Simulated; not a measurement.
# Magnetic moment and saturation polarisation of hypothetical hexagonal FeRh₃ from the magnetic-valence rule

Saturation polarisation limits the flux a magnetic material can supply. When many candidate compounds have to be sorted, a rule that gives it from composition and volume alone saves a self-consistent calculation for each. The magnetic-valence form of the Slater-Pauling rule is such a rule. Here it is applied to FeRh₃ in the space group P6₃/mmc, a hypothetical compound in which three atoms out of four belong to an element that is not ferromagnetic by itself.

## The rule

Let an atom have N↑ majority and N↓ minority valence electrons. Its spin moment in Bohr magnetons and its valence are

μ = N↑ − N↓,  Z = N↑ + N↓

Eliminating N↓ gives an identity:

μ = 2N↑ − Z

The majority electrons are now divided into d and sp parts, N↑ = N_d↑ + N_sp↑, and two approximations enter.

The first is strong ferromagnetism: the majority d band of a late transition metal is taken as full, N_d↑ = 5. (On an early transition metal alloyed with late ones, the majority d states are pushed above the Fermi level and N_d↑ = 0; no such atom occurs here.) With the magnetic valence Z_m = 2N_d↑ − Z,

μ = Z_m + 2N_sp↑

The second approximation is that N_sp↑ is the same for all atoms. A formula unit of n atoms then has the moment

M = ΣZ_m + n · 2N_sp↑

## Data and electron count

The sp term is calibrated on elemental cobalt, whose moment is itself a computed one. Starting structures for the runs came from the Crystallography Open Database and the Materials Project; the FeRh₃ cell had been relaxed by density functional theory.

| quantity | symbol | value | unit | origin |
| --- | --- | --- | --- | --- |
| moment per atom of elemental Co (P6_3/mmc) | M_cal | 1.61 | μB | computed [1] |
| magnetic valence of Co | Z(m,cal) | 1 | – | electron count |
| atoms per formula unit | n | 4 | – | from the formula |
| volume per formula unit | v | 53.53 | Å³ | from the cell |

[1] Computed: unnamed code, PBEsol, k mesh 18×18×10 (22×22×12 for the response sums), smearing 0.15 eV, collinear.

Constants: μ_B = 9.2740×10⁻²⁴ J/T; μ_0 = 1.2566×10⁻⁶ N/A².

Valence electrons Z, majority d electrons N_d↑ assumed (5 for late transition metals, 0 for early ones and for sp elements) and magnetic valence Z_m = 2N_d↑ − Z (electron count and model assumption):

| element | per formula unit | Z | N_d↑ | Z_m |
| --- | --- | --- | --- | --- |
| Fe | 1 | 8 | 5 | 2 |
| Rh | 3 | 9 | 5 | 1 |

## The numbers

Cobalt has Z = 9 and a full majority d band, so its magnetic valence is 2 × 5 − 9 = 1. What remains of its moment is the sp term:

2N_sp↑ = M_cal − Z_m,cal = 1.61 − 1 = 0.610

For one Fe and three Rh atoms,

ΣZ_m = 1 × 2 + 3 × 1 = 5.00

Z̄_m = 5.00 / 4 = 1.25

The moment per formula unit follows:

M = 5.00 + 4 × 0.610 = 7.44 μ_B

The mean per atom is

μ̄ = 7.44 / 4 = 1.86 μ_B

which agrees with 1.25 + 0.610, as it must.

The saturation polarisation is μ₀ times the moment per volume, with 1 Å³ = 10⁻³⁰ m³:

μ₀M_s = μ₀ M μ_B / v

μ₀M_s = (1.2566×10⁻⁶ N/A²) × 7.44 × (9.2740×10⁻²⁴ J/T) / (53.53×10⁻³⁰ m³) = 1.62 T

Since 1 J/T is 1 A m², the units reduce to N/(A m), which is the tesla.

| step | symbol | value | unit |
| --- | --- | --- | --- |
| constant 2N_sp↑ from the calibration metal | 2N_sp↑ | 0.610 | – |
| sum of magnetic valences per formula unit | ΣZ_m | 5.00 | – |
| mean magnetic valence | Z̄_m | 1.25 | – |
| moment per formula unit | M | 7.44 | μB |
| mean moment per atom | μ̄ | 1.86 | μB |
| saturation polarisation | μ_0M_s | 1.62 | T |

## Against a self-consistent calculation

The reference is a collinear, spin-polarised density-functional calculation with the PBEsol functional and without spin-orbit coupling. It is not a measurement.

| quantity | model | reference value | unit | model less reference |
| --- | --- | --- | --- | --- |
| moment per formula unit | 7.44 | 3.24 (a) | μB | +4.20 (+130 %) |

(a) Full calculation: unnamed code, PBEsol, k mesh 10×10×10, smearing 0.05 eV, collinear, self-consistent, no spin-orbit coupling.

The estimate is too high by 4.20 μ_B, more than the whole computed moment. The identity μ = 2N↑ − Z shows which assumption has failed. The formula unit holds 8 + 3 × 9 = 35 valence electrons, so the computed moment requires

N↑ = (35 + 3.24) / 2 ≈ 19

Four full majority d shells would need 20 electrons before any sp electron is counted. In the computed state the majority d band therefore cannot be full. No choice of the sp constant repairs this: even with N_sp↑ = 0 the rule would give 5.00 μ_B.

The moments inside the atomic spheres indicate where the majority holes are.

Computed moments in the atomic spheres, mean per atom (computed: unnamed code, PBEsol, k mesh 10×10×10, smearing 0.05 eV):

| element | moment (μB) |
| --- | --- |
| Fe | 2.84 |
| Rh | 0.158 |

The Fe term of the rule is 2 + 0.610 ≈ 2.6 μ_B, and the sphere moment of 2.84 μ_B is no smaller. Iron thus behaves as a strong ferromagnet here, although sphere moments depend somewhat on the sphere radius. The rule's term for each Rh atom is 1 + 0.610 = 1.61 μ_B, about ten times the computed mean. The loss is on rhodium.

The electron count supports this. Each electron moved from the majority to the minority band lowers the moment by 2 μ_B, so the miss corresponds to 4.20 / 2 ≈ 2.1 missing majority electrons per formula unit, or about 0.7 per Rh atom. If the sp electrons are shared equally between the spins, a Rh atom in the model has about 1.6 d holes, all of minority spin; without polarisation, 0.8 of them would lie in each spin band. The computed Rh atoms are close to that unpolarised limit.

A physical reason can be argued. The 4d band of rhodium is wide and its intra-atomic exchange weak, so its moment has to be induced by magnetic neighbours, and at this composition iron is scarce. The calculation was started with no moment on rhodium and no search for a lower state was made, so whether a second self-consistent solution with larger Rh moments exists is not settled. The rule cannot help with that, because it assumes parallel order and a full majority band from the start.

## What limits the accuracy

The limiting input is N_d↑ of rhodium, which was assumed and not calculated. With three Rh atoms and a factor of 2 for each, M changes by 6 μ_B per electron of change in this number, so a shortfall of 0.7 accounts for the whole miss.

The other inputs matter far less. M changes by four times any change in the sp constant, so an error of 0.1 μ_B there shifts it by 0.4 μ_B. The polarisation is proportional to M/v, and a doubt of one or two per cent in the volume carries over unchanged at fixed moment.

The rule's prediction of 7.44 μ_B and 1.62 T is therefore that of an FeRh₃ with a full majority d band, a state which the self-consistent calculation does not find. Scaled to the computed moment, the polarisation is roughly 0.7 T. For rhodium-rich compounds the rule should not be used for sorting unless the Rh moment has been checked first.

Measured cost of this study's runs, whether or not they are used above (PBEsol, spin-polarised, cutoff 420 eV), on shared hosts:

| run | formula | atoms | k-mesh | hardware | wall time |
| --- | --- | --- | --- | --- | --- |
| SCF and magnetic anisotropy, from a saved state | Co | 2 | 18×18×10 | 2 threads of Arm Neoverse V1 | 72 s |
| SCF | FeRh3 | 8 | 10×10×10 | 4 threads of AMD EPYC 7B13 (Zen 3) | 31 s |

Each time is that of one step. Some steps read the files of earlier runs, which need not all be listed here.
